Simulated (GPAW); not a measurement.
The Cr L₃ edge of atom 1 in MgCr2O4 (Fd-3m), with 6 O at 1.99 Å (octahedral, site symmetry -3m), was computed in 3 ways: full core hole (charged cell), half core hole and no core hole. Program and functional: GPAW, LDA + U, Gaussian full width 0.9 eV up to 4 eV, rising linearly to 3.5 eV at 25 eV; cells of 14 atoms.

Each run is counted from its own lowest empty level or Fermi level and scaled to a mean of 1 over its first 20 eV.

| E (eV) | run 1 | run 2 | run 3 |
| --- | --- | --- | --- |
| -2.0 | 0.00 | 0.00 | 0.00 |
| -1.4 | 0.00 | 0.00 | 0.00 |
| -0.8 | 0.06 | 0.12 | 0.11 |
| -0.2 | 1.18 | 1.68 | 1.52 |
| 0.4 | 4.10 | 4.44 | 4.72 |
| 1.0 | 5.01 | 7.03 | 9.44 |
| 1.6 | 6.44 | 6.93 | 7.32 |
| 2.2 | 4.98 | 5.29 | 5.03 |
| 2.8 | 3.92 | 2.91 | 1.45 |
| 3.4 | 1.19 | 0.63 | 0.20 |
| 4.0 | 0.41 | 0.13 | 0.21 |
| 4.6 | 0.49 | 0.05 | 0.14 |
| 5.2 | 0.37 | 0.08 | 0.04 |
| 5.8 | 0.12 | 0.13 | 0.03 |
| 6.4 | 0.06 | 0.14 | 0.06 |
| 7.0 | 0.10 | 0.08 | 0.09 |
| 7.6 | 0.12 | 0.04 | 0.08 |
| 8.2 | 0.13 | 0.06 | 0.05 |
| 8.8 | 0.21 | 0.09 | 0.04 |
| 9.4 | 0.31 | 0.11 | 0.05 |
| 10.0 | 0.38 | 0.15 | 0.08 |
| 10.6 | 0.37 | 0.25 | 0.11 |
| 11.2 | 0.32 | 0.34 | 0.15 |
| 11.8 | 0.30 | 0.39 | 0.24 |
| 12.4 | 0.32 | 0.37 | 0.33 |
| 13.0 | 0.33 | 0.35 | 0.37 |
| 13.6 | 0.31 | 0.36 | 0.35 |
| 14.2 | 0.27 | 0.36 | 0.31 |
| 14.8 | 0.23 | 0.34 | 0.30 |
| 15.4 | 0.20 | 0.29 | 0.29 |
| 16.0 | 0.19 | 0.24 | 0.27 |
| 16.6 | 0.21 | 0.20 | 0.24 |
| 17.2 | 0.24 | 0.19 | 0.22 |
| 17.8 | 0.29 | 0.20 | 0.20 |
| 18.4 | 0.34 | 0.23 | 0.19 |
| 19.0 | 0.38 | 0.27 | 0.21 |
| 19.6 | 0.42 | 0.32 | 0.24 |
| 20.2 | 0.44 | 0.36 | 0.29 |
| 20.8 | 0.45 | 0.40 | 0.33 |
| 21.4 | 0.44 | 0.42 | 0.37 |
| 22.0 | 0.42 | 0.42 | 0.39 |
| 22.6 | 0.39 | 0.42 | 0.41 |
| 23.2 | 0.35 | 0.40 | 0.40 |
| 23.8 | 0.32 | 0.37 | 0.39 |
| 24.4 | 0.29 | 0.34 | 0.37 |
| 25.0 | 0.26 | 0.31 | 0.35 |
| 25.6 | 0.24 | 0.28 | 0.32 |
| 26.2 | 0.22 | 0.26 | 0.30 |
| 26.8 | 0.20 | 0.25 | 0.29 |
| 27.4 | 0.20 | 0.23 | 0.27 |
| 28.0 | 0.21 | 0.21 | 0.26 |
| 28.6 | 0.23 | 0.21 | 0.25 |
| 29.2 | 0.27 | 0.21 | 0.24 |
| 29.8 | 0.32 | 0.23 | 0.23 |

**Question.** Which run is which?

Run 1: no core hole (area from −2 to 6 eV 17.0, main maxima 1.7 eV (6.50), 10.2 eV (0.39) and 20.8 eV (0.45)). Run 2: half core hole (area from −2 to 6 eV 17.6, main maxima 1.3 eV (7.96), 11.9 eV (0.39) and 21.9 eV (0.42)). Run 3: full core hole (charged cell) (area from −2 to 6 eV 18.1, main maxima 1.2 eV (9.83)). With each curve scaled to its own mean, the area from −2 to 6 eV with the hole is 18.1 against 17.0, and the centre of weight from −1 to 20 eV moves by -0.9 eV; the shape changes all the same, by 46 % r.m.s.

Wall times in the study that this comes from, which may hold more runs than are used here (GPAW, LDA+U, spin-polarised, MgCr2O4, 14 atoms, k-mesh 3×3×3, cutoff 500 eV), all on 4 MPI ranks of Arm Neoverse V2, shared host:

| run | spectrum's k-mesh | empty bands | core hole | wall time |
| --- | --- | --- | --- | --- |
| SCF | – | – | – | 74 s |
| core-level spectrum | 3×3×3 | 109 | – | 2.5 min |
| core-level spectrum | 3×3×3 | 109 | FCH | 2.8 min |
| core-level spectrum | 3×3×3 | 109 | HCH | 2.4 min |

[Hosts, paths, dates, database ids (printed as entryN), source tags and the programs' standing remarks are cut or masked in the printed files.]

[Lists of maxima count a maximum above −3 eV only where it reaches 4 % of the highest in the window and stands out from its surroundings by 2 % of it (1.5 % where it reaches 55 %); shoulders and weaker maxima are passed over, and of the rest the first, up to two pre-edge ones and the few strongest are named.]
